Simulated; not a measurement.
All by the program, LDA, independent particles, without spin-orbit coupling, without spin polarisation; meshes and broadenings differ.

Problem. Order these by least direct gap, lowest first.
A. ZrSe2 (P-3m1), 25.8 Å³ an atom
B. PbSe (Fm-3m), 28.7 Å³ an atom
C. SnSe2 (P-3m1), 25.7 Å³ an atom
D. SrLi2SnS4 (I-42m), 21.9 Å³ an atom

Solution. B (0.18 eV), C (0.88 eV), A (0.98 eV), D (2.46 eV).

For reference: SnSe2, least direct gap 0.88 eV, ε∞ = 12.77 along the first axis, strongest peak along the first axis at 3.78 eV; ZrSe2, least direct gap 0.98 eV, ε∞ = 17.37 along the first axis, strongest peak along the first axis at 1.85 eV; SrLi2SnS4, least direct gap 2.46 eV, ε∞ = 6.12 along the first axis, strongest peak along the first axis at 5.33 eV; PbSe, least direct gap 0.18 eV, ε∞ = 26.31 along the first axis, strongest peak along the first axis at 2.42 eV.

Wall times in the study that this comes from, which may hold more runs than are used here (cutoff 420 eV), on shared hosts:

| run | level | formula | atoms | k-mesh | dense mesh | hardware | wall time |
| --- | --- | --- | --- | --- | --- | --- | --- |
| SCF and bands | PBE | SnSe2 | 3 | 7×7×4 | – | 4 threads of AMD EPYC 9R45 (Zen 5) | 0.77 s |
| SCF and optical response | LDA | SnSe2 | 3 | 7×7×4 | 9×9×4 | 4 threads of AMD EPYC 9R45 (Zen 5) | 27 s |
| SCF and bands | PBE | ZrSe2 | 3 | 7×7×4 | – | 4 threads of Intel Xeon Platinum 8259CL at 2.50GHz (Skylake/Cascade Lake) | 2 s |
| SCF and optical response | LDA | ZrSe2 | 3 | 7×7×4 | 9×9×4 | 4 threads of Intel Xeon Platinum 8259CL at 2.50GHz (Skylake/Cascade Lake) | 97 s |
| SCF and bands | PBE | SrLi2SnS4 | 8 | 5×5×5 | – | 4 threads of Intel Xeon 6975P-C (Granite Rapids) | 5.5 s |
| SCF and optical response | LDA | SrLi2SnS4 | 8 | 5×5×5 | 6×6×6 | 4 threads of Intel Xeon 6975P-C (Granite Rapids) | 39 s |
| SCF and bands | PBE | PbSe | 2 | 6×6×6 | – | 4 threads of Intel Xeon Platinum 8259CL at 2.50GHz (Skylake/Cascade Lake) | 6.2 s |
| SCF and optical response | LDA | PbSe | 2 | 6×6×6 | 8×8×8 | 4 threads of Intel Xeon Platinum 8259CL at 2.50GHz (Skylake/Cascade Lake) | 25 s |
